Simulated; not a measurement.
# How BN absorbs and reflects light

What colour and refractive index does BN have at this level of theory? The cell comes from an older database entry, whose edges can differ from later determinations, mostly by under a per cent.

Program: an electronic-structure code. Level of theory: DFT, PBE, plane-wave PAW, default files, scalar-relativistic, independent-particle optical response without local fields. Results are calculated unless marked as measured.

The database entry behind the starting cell differs from later determinations by our own check (about 0.3 % short, minor phase), so it need not match the best structure at ambient conditions.

### 1. Set-up

Symmetry: P6_3/mmc, No. 194, hexagonal system. The conventional cell has a = 2.498 Å, b = 2.498 Å, c = 6.636 Å, α = 90.00°, β = 90.00°, γ = 120.00°. Nearest to N lie 3 B at 1.44 Å. B has 3 N at 1.44 Å nearest. Farther neighbours and most contacts between anions are not listed.

### 2. Ground state and bands

First the ground state: is it a metal or has it a gap?

This step: DFT, PBE, plane-wave PAW, default files, scalar-relativistic, ground state.

Contents of input.yaml:

```yaml
crystal:
  lattice:
    - [2.49824, 0.0, 0.0]
    - [-1.24912, 2.1635393048, 0.0]
    - [0.0, 0.0, 6.6357]
  atoms:
    - { symbol: "N", position: [0.6666666667, 0.3333333333, 0.25] }
    - { symbol: "N", position: [0.3333333333, 0.6666666667, 0.75] }
    - { symbol: B, position: [0.6666666667, 0.3333333333, 0.75] }
    - { symbol: B, position: [0.3333333333, 0.6666666667, 0.25] }
kpoints:
  mp_grid: { grid: [10, 10, 4] }
  band_path:
    path:
      - [[0.0, 0.0, 0.0], [0.5, 0.0, 0.0], [0.33333333, 0.33333333, 0.0], [0.0, 0.0, 0.0], [0.0, 0.0, 0.5], [0.5, 0.0, 0.5], [0.33333333, 0.33333333, 0.5], [0.0, 0.0, 0.5]]
      - [[0.5, 0.0, 0.5], [0.5, 0.0, 0.0]]
      - [[0.33333333, 0.33333333, 0.0], [0.33333333, 0.33333333, 0.5]]
    npoints: 6
scf:
  occupations: { method: fermi_dirac, width: 0.05 }
  n_extra_bands: 8
hamiltonian:
  xc: pbe
  pseudopotentials: { kind: paw }
output:
  forces: true
  stress: true
  populations: true
  write_bands: true
  write_density: true
  write_potential: true
  elf: true
  volumetric_format: npy
```

Command:

```bash
$ dft run input.yaml --threads 4 --pin off --max-ram 8192MiB --backend cpu --events-out ev --progress --plain --runs-dir out
```

Numbers of over 12 decimals in the logs are rounded to 6 here.

The log of the run:

```text
scf.n_extra_bands = 8 over 8 filled bands (N_el = 16.0): the run solves 16 bands
Engine: dft, x86_64-unknown-linux-gnu
Pseudopotentials: kind: paw
Pseudopotential: N, paw, valence charge 5, recommended cutoff 420 eV (normal), N.paw
Pseudopotential: B, paw, valence charge 3, recommended cutoff 420 eV (normal), B.paw
Functional definition: PBE
  parameter kappa = 0.804
  parameter beta = 0.066725
  exchange = pbe_x(kappa = kappa, mu = beta*pi^2/3)
  correlation = pbe_c(beta = beta)
Crystal: 4 atoms, lattice volume = 35.866 Å³
Basis set: ecut = 420 eV, 689 PW (Γ), exchange–correlation on 36×36×90 points (8 copies of the dense FFT grid, shifted against one another)
Bands: 16, of which v1, the nominal top of the filled ones, is band 8 counted from 1 (7 counted from 0)
Symmetry: 24 space group operations
Space group: P63/mmc (ITA 194), of the structure as read, at distance tolerance 3.3e-5 Å
k-points: 42 of 400
Non-local potential: N, projectors of the file, l = 0: 2, l = 1: 2, l = 2: 1
Non-local potential: B, projectors of the file, l = 0: 2, l = 1: 2, l = 2: 1
PAW form: soft (Blöchl's): semilocal exchange-correlation on the pseudo side does not see the compensation charge
PAW one-centre angular grid: N, 110 points (default); XC on 64 Gauss nodes
PAW one-centre angular grid: B, 110 points (default); XC on 64 Gauss nodes
Initial density: superposition of atomic densities (neutral atoms: chi_scale 0, normalization atom), corrected by the library's trained network
Initial wavefunctions: pseudopotential atomic-orbital guess
Functional: x = pbe(κ = 0.804, μ = 0.219515), c = pbe(β = 0.066725)
SCF iter   1: F=—  HF=-1084.800104 eV  |F-HF|=—  |Δ(HF+E_count)|=         —  Δρ=1.44e-3  dr2=2.04e-4  ethr=1.77e-3  ⟨swp⟩=6.0  Hψ=3422  notcnv=0  defer=46
preconditioner: auto → none  [insulator: Δε(μ)=4.246 eV  Ē_g=18.722 eV  σ=0.050 eV  W_gap=1.00  n_scr=4 (ndim 8)  ℏωp=24.8 eV  f_vac=0.022  D(μ)=0.00/eV (n_scr^D=0)  ε∞_Penn≈2.8]
SCF iter   2: F=—  HF=-1084.801448 eV  |F-HF|=—  |Δ(HF+E_count)|=   1.34e-3  Δρ=7.44e-4  dr2=3.71e-5  ethr=1.28e-6  ⟨swp⟩=2.2  Hψ=1352  notcnv=0  defer=60
SCF iter   3: F=—  HF=-1084.801774 eV  |F-HF|=—  |Δ(HF+E_count)|=   3.27e-4  Δρ=3.00e-4  dr2=9.06e-6  ethr=2.32e-7  ⟨swp⟩=2.0  Hψ=909  notcnv=0  defer=60
iter 4 did not close the SCF: its close was put off for the readings that it lacked (scf_convergence_deferred on its scf_iter line)
SCF iter   4: F=-1084.801825 eV  HF=-1084.801824 eV  |F-HF|=3.68e-7  |Δ(HF+E_count)|=   4.98e-5  Δρ=2.60e-5  dr2=9.16e-8  ethr=5.66e-8  ⟨swp⟩=2.1  Hψ=922  notcnv=0  defer=60
iter 5 did not close the SCF: its close was put off for the readings that it lacked (scf_convergence_deferred on its scf_iter line)
SCF iter   5: F=-1084.801825 eV  HF=-1084.801825 eV  |F-HF|=3.49e-8  |Δ(HF+E_count)|=   3.78e-7  Δρ=7.60e-6  dr2=6.74e-9  ethr=5.73e-10  ⟨swp⟩=2.0  Hψ=879  notcnv=0  defer=60
SCF iter   6: F=-1084.801825 eV  HF=-1084.801825 eV  |F-HF|=1.05e-10  |Δ(HF+E_count)|=   3.83e-8  Δρ=5.69e-7  dr2=7.05e-11  ethr=4.21e-11  ⟨swp⟩=9.1  Hψ=3728  notcnv=0
SCF 1 converged in 6 iterations: F = -1084.801825 eV  dr2 = 7.05e-11
  greatest PAW one-centre occupation: 0.798 electrons in one spin orbital (limit 2), on the N atom at site 1 (counted from 0), in its partial waves of l = 0
NSCF: frozen V_eff on 57 k-points
SCF converged after 6 iterations
Free energy (F): -1084.801825 eV
Harris-Foulkes:  -1084.801825 eV  (|F-HF|=1.05e-10)
Internal energy: -1084.801825 eV  (E = F + TS)
E sigma→0 (E₀):  -1084.801825 eV
Fermi energy:    6.986478 eV
--- Per-component energies (eV) ---
  E_band       = -37.449984
  E_kinetic    = 367.634646
  E_local      = -693.889827  (includes V_loc(G=0)·N_el)
  E_nonlocal   = 115.817083
  E_hartree    = 223.929389
  E_xc         = -184.631365
  E_vxc        = -229.080383  (∫ρ·V_xc dr)
  E_paw        = -413.730739  (= ΣΔE_a)
  E_vpaw       = -45.790645  (= ΣTr[D̂ρ^β])
  E_aug_tail   = 0.000198  (compensation charges beyond the density's cutoff)
  E_ewald      = -499.931209
  E_smearing   = -0.000000  (= −TS)
  E_closure    = -0.000000  (closes the sum)
  Σ components = -1084.801825   (vs F -1084.801825, Δ=0.00e0)
--- Forces (eV/Å), atoms counted from 1 ---
  atom   1  N      0.00000000     0.00000000     0.00000000
  atom   2  N      0.00000000    -0.00000000    -0.00000000
  atom   3  B      0.00000000     0.00000000     0.00000000
  atom   4  B      0.00000000    -0.00000000    -0.00000000
  max |Σ_I F_I| component: 1.57e-16 eV/Å
--- Stress (GPa, compression-positive) ---
        6.124565      -0.000000       0.000000
        0.000000       6.124565       0.000000
        0.000000       0.000000       2.984274
  P = ⅓ Tr σ = 5.0778 GPa (50.778 kbar)
--- Band table (eV; the first three rows and the last of 42) ---
  k-point 0: bands = [... 4 lower, 3.4722, 3.4722, 3.5094, 3.5094, 10.0608, 15.1420, 16.4271, 16.4271, ... 4 higher]
  k-point 1: bands = [... 4 lower, 3.4778, 3.4778, 3.5035, 3.5035, 10.7627, 14.2440, 16.4450, 16.4450, ... 4 higher]
  k-point 2: bands = [... 4 lower, 3.4903, 3.4903, 3.4903, 3.4903, 12.4359, 12.4359, 16.4878, 16.4878, ... 4 higher]
  k-point 41: bands = [... 4 lower, -2.0371, -2.0371, 4.6026, 4.6026, 9.6099, 9.6099, 16.9732, 16.9732, ... 4 higher]
--- Löwdin populations: 4 sites ---
  site symbol       q [e]
     0      N      5.3379
     1      N      5.3379
     2      B      2.6043
     3      B      2.6043
  spilling = 0.007228 (of n_electrons = 16.000000)
```

It took 0.51 s on 4 threads of Intel Xeon Platinum 8488C (Sapphire Rapids), shared host; peak memory 0.45 GiB; 1.6 s of CPU time.

This step gave:

```
free energy                  : -1084.8018 eV
Fermi energy                 : 6.986 eV
gap by band count            : 4.252 eV
electrons                    : 16
symmetry operations          : 24
pressure                     : 5.078 GPa
gap on the k-mesh            : 4.252 eV
volume                       : 35.87 Å³
gap on the path              : 4.264 eV
least direct gap on the path : 4.664 eV
```

There is a gap, 4.26 eV on the path, so no carriers' term is needed. The cell is left with a pressure of 5.1 GPa, as it stands unrelaxed at this level.

The electronic bands at the labelled points (eV, zero at the Fermi level; v1 is the highest filled band, c1 the lowest empty one):

```tsv
point	v4	v3	v2	v1	c1	c2	c3	c4
Γ	-3.51	-3.51	-3.48	-3.48	3.07	8.16	9.44	9.44
halfway	-6.80	-5.16	-5.10	-4.87	4.91	6.64	7.17	8.47
M	-6.35	-6.29	-3.64	-2.63	2.10	3.48	7.41	7.85
halfway	-7.70	-7.63	-3.20	-2.36	2.34	3.30	9.11	9.89
K	-9.34	-9.34	-2.27	-2.27	2.69	2.69	8.62	11.09
halfway	-6.27	-6.12	-6.07	-4.42	5.60	6.25	6.29	10.10
Γ	-3.51	-3.51	-3.48	-3.48	3.07	8.16	9.44	9.44
halfway	-3.51	-3.51	-3.48	-3.48	3.78	7.26	9.46	9.46
A	-3.50	-3.50	-3.50	-3.50	5.45	5.45	9.50	9.50
halfway	-5.91	-5.91	-5.13	-5.13	6.04	6.04	8.18	8.18
L	-6.32	-6.32	-3.12	-3.12	2.57	2.57	7.81	7.81
halfway	-7.67	-7.67	-2.74	-2.74	2.62	2.62	9.80	9.80
H	-9.35	-9.35	-2.19	-2.19	2.47	2.47	9.85	9.85
halfway	-6.11	-6.11	-5.41	-5.41	5.82	5.82	8.71	8.71
A	-3.50	-3.50	-3.50	-3.50	5.45	5.45	9.50	9.50
jump to L	-6.32	-6.32	-3.12	-3.12	2.57	2.57	7.81	7.81
halfway	-6.34	-6.29	-3.48	-2.76	2.19	3.16	7.58	7.86
M	-6.35	-6.29	-3.64	-2.63	2.10	3.48	7.41	7.85
jump to K	-9.34	-9.34	-2.27	-2.27	2.69	2.69	8.62	11.09
halfway	-9.35	-9.35	-2.23	-2.23	2.58	2.58	8.94	11.12
H	-9.35	-9.35	-2.19	-2.19	2.47	2.47	9.85	9.85
```

Electrostatic potential energy in the ac plane at fractional y = 0.333, with atoms of N and B within 0.2 Å of it. With pseudopotentials it is smooth inside the atoms' cores, unlike the true potential.

Ten even steps from '0' (-52 eV) to '9' (10 eV), each cell a mean:
```
9999999999999
9999999999999
9999999888899
9999988655678
8888875210247
8777774000026
8888874100036
8999987544568
9999998877889
9999999999999
9999999999999
9999999999999
9999999999999
9999999999999
9999999999999
9988998755689
8888885200247
8777773000026
8877874100036
8888887544578
9999999988899
9999999999999
9999999999999
9999999999999
```
Atoms in or near the plane, at fractional coordinates: N at (0.67, 0.25), B at (0.67, 0.75).

ELF in the ac plane at fractional y = 0.333, with atoms of N and B within 0.2 Å of it. It is the smooth field of the valence electrons, not physical close to the nuclei.

Values, 24 rows by 13 columns, each cell a mean:
```
0.06 0.06 0.07 0.06 0.06 0.06 0.05 0.05 0.05 0.04 0.05 0.05 0.05
0.21 0.22 0.23 0.23 0.22 0.20 0.19 0.17 0.15 0.15 0.16 0.17 0.19
0.44 0.45 0.45 0.45 0.45 0.44 0.40 0.33 0.27 0.26 0.29 0.36 0.42
0.63 0.61 0.59 0.60 0.62 0.62 0.54 0.37 0.21 0.18 0.28 0.48 0.61
0.73 0.69 0.65 0.67 0.72 0.72 0.59 0.30 0.07 0.04 0.16 0.50 0.71
0.77 0.72 0.66 0.69 0.75 0.76 0.60 0.24 0.02 0.00 0.08 0.49 0.75
0.75 0.71 0.66 0.68 0.74 0.74 0.60 0.27 0.04 0.01 0.12 0.50 0.73
0.66 0.63 0.61 0.62 0.65 0.65 0.56 0.35 0.17 0.13 0.25 0.50 0.64
0.51 0.50 0.50 0.50 0.51 0.50 0.45 0.36 0.27 0.25 0.31 0.41 0.48
0.28 0.30 0.31 0.30 0.29 0.28 0.25 0.23 0.20 0.19 0.21 0.24 0.26
0.08 0.09 0.09 0.09 0.09 0.08 0.07 0.07 0.06 0.06 0.06 0.07 0.08
0.02 0.02 0.02 0.02 0.02 0.02 0.02 0.03 0.03 0.03 0.03 0.02 0.02
0.06 0.04 0.03 0.03 0.05 0.08 0.12 0.15 0.17 0.17 0.16 0.13 0.09
0.21 0.12 0.09 0.11 0.17 0.29 0.40 0.48 0.51 0.52 0.49 0.43 0.33
0.44 0.27 0.19 0.23 0.39 0.56 0.67 0.72 0.74 0.74 0.73 0.68 0.60
0.63 0.41 0.26 0.34 0.57 0.73 0.79 0.79 0.76 0.76 0.78 0.79 0.75
0.73 0.50 0.30 0.40 0.67 0.81 0.80 0.68 0.49 0.45 0.62 0.78 0.82
0.78 0.53 0.31 0.42 0.72 0.83 0.78 0.49 0.14 0.08 0.35 0.73 0.83
0.76 0.52 0.31 0.41 0.70 0.82 0.80 0.61 0.33 0.28 0.51 0.76 0.82
0.66 0.44 0.28 0.36 0.60 0.76 0.80 0.78 0.73 0.72 0.76 0.80 0.78
0.51 0.32 0.22 0.26 0.44 0.62 0.72 0.76 0.77 0.77 0.76 0.73 0.66
0.28 0.17 0.12 0.14 0.24 0.38 0.51 0.58 0.61 0.62 0.59 0.53 0.42
0.08 0.05 0.04 0.05 0.07 0.12 0.17 0.22 0.25 0.26 0.23 0.19 0.13
0.02 0.02 0.02 0.02 0.02 0.03 0.03 0.04 0.05 0.05 0.04 0.04 0.03
```
Atoms in or near the plane, at fractional coordinates: N at (0.67, 0.25), B at (0.67, 0.75).

### 3. Spectrum

The spectrum is a sum over vertical transitions between filled and empty bands at the fixed density, so many empty bands are needed.

This step: DFT, PBE, plane-wave PAW, default files, scalar-relativistic, independent-particle optical response without local fields.

input.yaml, the sections that differ from step 2:

```yaml
kpoints:
  mp_grid: { grid: [10, 10, 4] }
scf:
  occupations: { method: fixed }
output:
  optics:
    e_range: [0, 20]
    de: 0.05
    sigma: 0.1
    nscf_kmesh: { grid: [12, 12, 4] }
    bands: { spectra_wanted_up_to: 20 }
# crystal, hamiltonian: as in step 2
```

The log of the run:

```text
[...]
Crystal: 4 atoms, lattice volume = 35.866 Å³
Basis set: ecut = 420 eV, 689 PW (Γ)
Bands: 12, of which v1, the nominal top of the filled ones, is band 8 counted from 1 (7 counted from 0)
Symmetry: 24 space group operations
[...]
k-points: 42 of 400
[...]
SCF iter   1: F=—  HF=-1084.800413 eV  |F-HF|=—  |Δ(HF+E_count)|=         —  Δρ=1.47e-3  dr2=2.09e-4  ethr=1.77e-3  ⟨swp⟩=5.1  Hψ=2635  notcnv=0  defer=74
[...]
SCF iter   7: F=-1084.801840 eV  HF=-1084.801840 eV  |F-HF|=1.82e-12  |Δ(HF+E_count)|=  2.26e-10  Δρ=1.45e-7  dr2=6.12e-12  ethr=1.00e-12  ⟨swp⟩=4.7  Hψ=1948  notcnv=0
SCF 1 converged in 7 iterations: F = -1084.801840 eV  dr2 = 6.12e-12
[...]
NSCF: frozen V_eff on 57 k-points
output.optics: what the bands over the 27 summed would add to eps1, eps2 and the energy-loss function is held between a lower and an upper bound (7 Lanczos steps). eps1, eps2 and their loss function (loss_summed_bands) are given on every row as the summed bands alone make them. Along an axis, on a row where the two bounds hold the loss function to about 1 % of the greater of itself and 0.5 % of |1/eps|, its cell (loss_completed) is given, with the completed eps1 and eps2 that it is formed of (a cell that is left empty reads nan in the table and null in the record). The two bounds hold it so along every axis on all 401 rows up to 20.000 eV. [rest of the remark cut]
SCF converged after 7 iterations
Free energy (F): -1084.801840 eV
[...]
Internal energy: -1084.801840 eV  (E = F + TS)
E sigma→0 (E₀):  -1084.801840 eV
Fermi energy:    4.835877 eV
[...]
--- Band table (eV; the first three rows and the last of 42) ---
  k-point 0: bands = [... 4 lower, 3.4723, 3.4723, 3.5094, 3.5094, 10.0609, 15.1421, 16.4271, 16.4271]
  k-point 1: bands = [... 4 lower, 3.4778, 3.4778, 3.5036, 3.5036, 10.7628, 14.2440, 16.4450, 16.4450]
  k-point 2: bands = [... 4 lower, 3.4903, 3.4903, 3.4903, 3.4903, 12.4360, 12.4360, 16.4878, 16.4878]
  k-point 41: bands = [... 4 lower, -2.0371, -2.0371, 4.6026, 4.6026, 9.6099, 9.6099, 16.9732, 16.9732]
```

Elapsed: 9 s, on 4 threads; peak memory 0.73 GiB; 34 s of CPU time.

Read-outs, printed or worked out from the files:

```
electronic dielectric constant ε∞, mean over x, y and z (by symmetry where fewer were run) : 4.231
absorption onset, first axis (α over 10⁴ cm⁻¹, or the direct gap if that lies higher)      : 4.664 eV
main peak of Im epsilon, first axis                                                        : 5.706 eV
least direct gap on the mesh                                                               : 4.664 eV
bands summed                                                                               : 27
spectra valid up to                                                                        : 28.79 eV
program's estimate of the k-sum error in Im epsilon                                        : 0.08 %
electrons in the f-sum                                                                     : 12.98
```

The Im ε by photon energy; read off at these points:

```tsv
photon energy (eV)	E ∥ x or y	E ∥ z
4.00	0	0
4.50	0.0380	0.0117
5.00	6.89	1.35
5.50	10.5	1.08
5.70	15.4	0.968
6.00	10.3	0.820
6.50	4.71	0.609
7.00	2.92	0.454
7.50	1.99	0.365
8.00	1.43	0.327
8.50	1.07	0.322
9.00	0.838	0.366
9.50	0.685	2.47
10.00	0.591	8.34
10.50	0.534	5.50
11.00	0.719	4.12
11.50	0.713	3.76
12.00	0.654	2.40
12.50	0.785	1.46
13.00	3.67	2.98
13.50	8.32	5.83
13.65	7.75	6.33
14.00	8.91	3.84
14.15	10.0	3.19
14.50	6.90	3.20
15.00	5.18	1.01
15.50	4.13	0.894
16.00	3.38	0.727
16.50	3.00	0.609
17.00	2.87	0.565
17.50	2.40	0.617
18.00	2.21	1.28
18.50	1.88	1.41
19.00	1.65	1.14
19.50	1.47	1.16
20.00	1.32	1.21
```

The Re ε by photon energy:

```tsv
photon energy (eV)	E ∥ x or y	E ∥ z
0.0	4.84	3.02
0.5	4.86	3.02
1.0	4.92	3.04
1.5	5.02	3.07
2.0	5.18	3.11
2.5	5.43	3.16
3.0	5.79	3.24
3.5	6.36	3.36
4.0	7.40	3.57
4.5	10.4	4.17
5.0	9.99	3.63
5.5	9.17	3.13
6.0	-1.66	3.02
6.5	-1.87	3.08
7.0	-0.837	3.26
7.5	-0.109	3.54
8.0	0.477	3.92
8.5	0.975	4.48
9.0	1.41	5.52
9.5	1.82	8.83
10.0	2.22	4.20
10.5	2.68	1.40
11.0	3.13	0.953
11.5	3.48	0.753
12.0	4.20	0.210
12.5	5.53	1.67
13.0	9.74	3.83
13.5	5.25	1.50
14.0	3.34	-1.67
14.5	-1.17	-1.98
15.0	-1.30	-1.07
15.5	-1.31	-0.385
16.0	-1.22	-0.0538
16.5	-0.959	0.266
17.0	-1.07	0.611
17.5	-1.06	0.909
18.0	-0.960	1.48
18.5	-1.02	0.456
19.0	-0.886	0.595
19.5	-0.788	0.584
20.0	-0.707	0.453
```

The reflectivity at normal incidence by photon energy; read off at these points:

```tsv
photon energy (eV)	E ∥ x or y (%)	E ∥ z (%)
0.0	14.1	7.26
1.0	14.3	7.34
2.0	15.2	7.61
3.0	17.0	8.17
4.0	21.4	9.46
5.0	32.8	11.4
6.0	46.4	8.16
6.2	46.8	8.01
7.0	31.6	8.49
8.0	11.4	10.9
9.0	3.34	16.3
10.0	4.63	33.0
11.0	8.38	23.8
12.0	12.2	19.7
13.0	28.5	16.8
14.0	34.9	39.6
14.3	42.2	34.8
14.8	38.5	55.1
15.0	38.1	46.6
16.0	35.6	19.6
17.0	34.1	3.78
18.0	33.4	6.00
19.0	34.3	8.18
20.0	33.0	10.2
```

Values under 1 per cm are given as 1. Table of absorption coefficient by photon energy:

```tsv
photon energy (eV)	E ∥ x or y (1/cm)	E ∥ z (1/cm)
0.0	1	1
0.5	1	1
1.0	1	1
1.5	1	1
2.0	1	1
2.5	1	1
3.0	1	1
3.5	1	1
4.0	1	1
4.5	2684	1302
5.0	5.2e5	1.8e5
5.5	8.6e5	1.7e5
6.0	1.5e6	1.4e5
6.5	1.2e6	1.1e5
7.0	9.9e5	89005
7.5	7.8e5	73520
8.0	5.8e5	66876
8.5	4.2e5	65479
9.0	3.1e5	70989
9.5	2.4e5	4.0e5
10.0	2.0e5	1.6e6
10.5	1.7e5	1.6e6
11.0	2.2e5	1.4e6
11.5	2.2e5	1.4e6
12.0	1.9e5	1.3e6
12.5	2.1e5	6.6e5
13.0	7.6e5	9.4e5
13.5	2.1e6	2.1e6
14.0	2.5e6	2.4e6
14.5	3.0e6	2.5e6
15.0	2.8e6	1.7e6
15.5	2.6e6	1.3e6
16.0	2.5e6	1.0e6
16.5	2.4e6	7.5e5
17.0	2.5e6	5.7e5
17.5	2.4e6	5.5e5
18.0	2.4e6	8.9e5
18.5	2.4e6	1.3e6
19.0	2.3e6	1.1e6
19.5	2.2e6	1.2e6
20.0	2.1e6	1.3e6
```

The loss function −Im 1/ε at q → 0 has structure finer than the step of the table below, so its rows give means over 1 eV, whole bins alone (the curve runs from 0 to 20 eV). Peaks (eV: height): E ∥ x or y 8.0: 0.631; E ∥ z 12.2: 0.485, 16.2: 1.47.

Table of loss function −Im 1/ε at q → 0 by energy loss; means over each step:

```tsv
energy loss (eV)	E ∥ x or y	E ∥ z
4	1.1e-5	2.1e-5
5	0.0393	0.0743
6	0.101	0.0824
7	0.326	0.0430
8	0.585	0.0215
9	0.323	0.0138
10	0.116	0.0981
11	0.0651	0.224
12	0.0378	0.368
13	0.0432	0.159
14	0.105	0.217
15	0.182	0.508
16	0.262	1.30
17	0.316	0.886
18	0.379	0.416
19	0.472	0.685
```

At chosen wavelengths:

```tsv
wavelength (nm)	n xy	k xy	R (%) xy	1/α xy	n z	k z	R (%) z	1/α z
1550	2.21	0.000	14.2	over 1 mm	1.74	0.000	7.3	over 1 mm
800	2.24	0.000	14.7	over 1 mm	1.75	0.000	7.5	over 1 mm
633	2.27	0.000	15.1	over 1 mm	1.76	0.000	7.6	over 1 mm
405	2.42	0.000	17.2	over 1 mm	1.80	0.000	8.2	over 1 mm
365	2.49	0.000	18.3	over 1 mm	1.83	0.000	8.5	over 1 mm
248	3.33	1.035	32.8	19 nm	1.94	0.349	11.4	57 nm
193	1.32	1.958	42.7	7.8 nm	1.76	0.181	8.0	85 nm
```

Rows near the edge hang on the gap, which this functional as a rule makes too small, and phonon-assisted absorption is left out.

A film 1 µm thick would pass 77 % of daylight and look colourless in transmission (x = 0.314, y = 0.331).

At 1064 nm the birefringence n(z) − n(x) is -0.479: the crystal is uniaxial negative at this level.

The f-sum over the summed bands holds 13.0 of the cell's 16 electrons outside the frozen cores, 4 of which lie in bands more than 12 eV below the Fermi level, whose transitions come at higher energies. Up to 20 eV the strength has a mean oscillator energy of 10.2 eV, well above the main peak, so higher transitions carry much of it.

(Part 1 of 2 ends here.)

[Logs are printed without paths, hosts, clocks, repeated set-up lines and the standing remarks that a program may print on its own settings, such as how far it seeks lower states.]

[Hosts, paths, dates, database ids (printed as entryN), source tags and the programs' standing remarks are cut or masked in the printed files.]
